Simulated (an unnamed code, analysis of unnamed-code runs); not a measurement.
Entries from a set of simulations; values are calculated unless marked as measured.

**Optical cycle of V_B in BN (P6_3/mmc), charge −1**

The cell holds 95 atoms: 47 B and 48 N. Cell: a = 8.674 Å, b = 8.674 Å, c = 13.322 Å, α = 90.0°, β = 90.0°, γ = 120.0°. It derives from BN (space group P6_3/mmc). Nearest the centre at fractional (0.500, 0.667, 0.375): N81 at 1.50 Å, N82 at 1.52 Å, N36 at 1.55 Å, B53 at 2.48 Å, B30 at 2.48 Å, B77 at 2.49 Å, B29 at 2.49 Å, B76 at 2.49 Å. The cell carries charge −1.

| Quantity | Value |
| --- | --- |
| method | plane-wave PAW DFT, PBEsol; Delta-SCF with one electron moved between two levels, relaxation of all atoms (and 4 further levels or steps) |
| program | unnamed code and analysis of the unnamed code runs 0.2.0 |
| settings of one run | cutoff 420 eV, 1×1×1 k-mesh, smearing width 0.01 eV, transition between two localised levels, KS gap 1.4356 eV, participation (8.74701, 3.83419), cell from the host's, relaxed in a run of its own |
| cost | 21 runs, 8.9 min in all on 1 thread of AMD EPYC 9R45, shared host (the runs of this entry) |
| notes | The cell carries charge −1 in a uniform background. The run is spin-polarised, with a total moment of 2.00 μB a cell (absolute 2.14). One k-point samples the zone, so gaps and level spacings can miss the band edges. The program’s warnings: band table not solved further and moment headroom below auto. In this cell S is near 5.4, so a zero-phonon line would hold about e^(−S) = 0.005 of the band: a broad band without a visible line. Against the measured 1.604 eV (arxiv:2202.10980), the computed zero-phonon line (PBEsol) is 1.409 eV: 0.195 eV too low (12 %). Keep in mind: sampling at the zone centre alone can move energies of charged and open-shell states by tenths of an eV or more in cells of this size; the images are only 8.7 Å apart; PBEsol makes the gap too small and tends to spread out bound carriers. |
| zero-phonon energy (PBEsol) | 1.41 eV |
| vertical absorption | 1.46 eV |
| vertical emission | 1.33 eV |
| Stokes shift | 0.13 eV |
| ΔQ | 1.78 amu½ Å |
| Huang–Rhys factor on the line (ground state) | 5.4 |
| phonon energy of the effective mode | 15 meV |
| radiative lifetime | 9514 ns |
| zero-phonon line (PBEsol), computed and measured | 1.409 and 1.604 eV |

V_B at charge −1 has its zero-phonon energy at 1.41 eV under PBEsol, with vertical energies of 1.46 eV up and 1.33 eV down. From the lower to the upper state's minimum the largest moves are about 0.28 Å, by N36, 1.5 Å from the defect's centre.

[Hosts, paths, dates, database ids (printed as entryN), source tags and the programs' standing remarks are cut or masked in the printed files.]
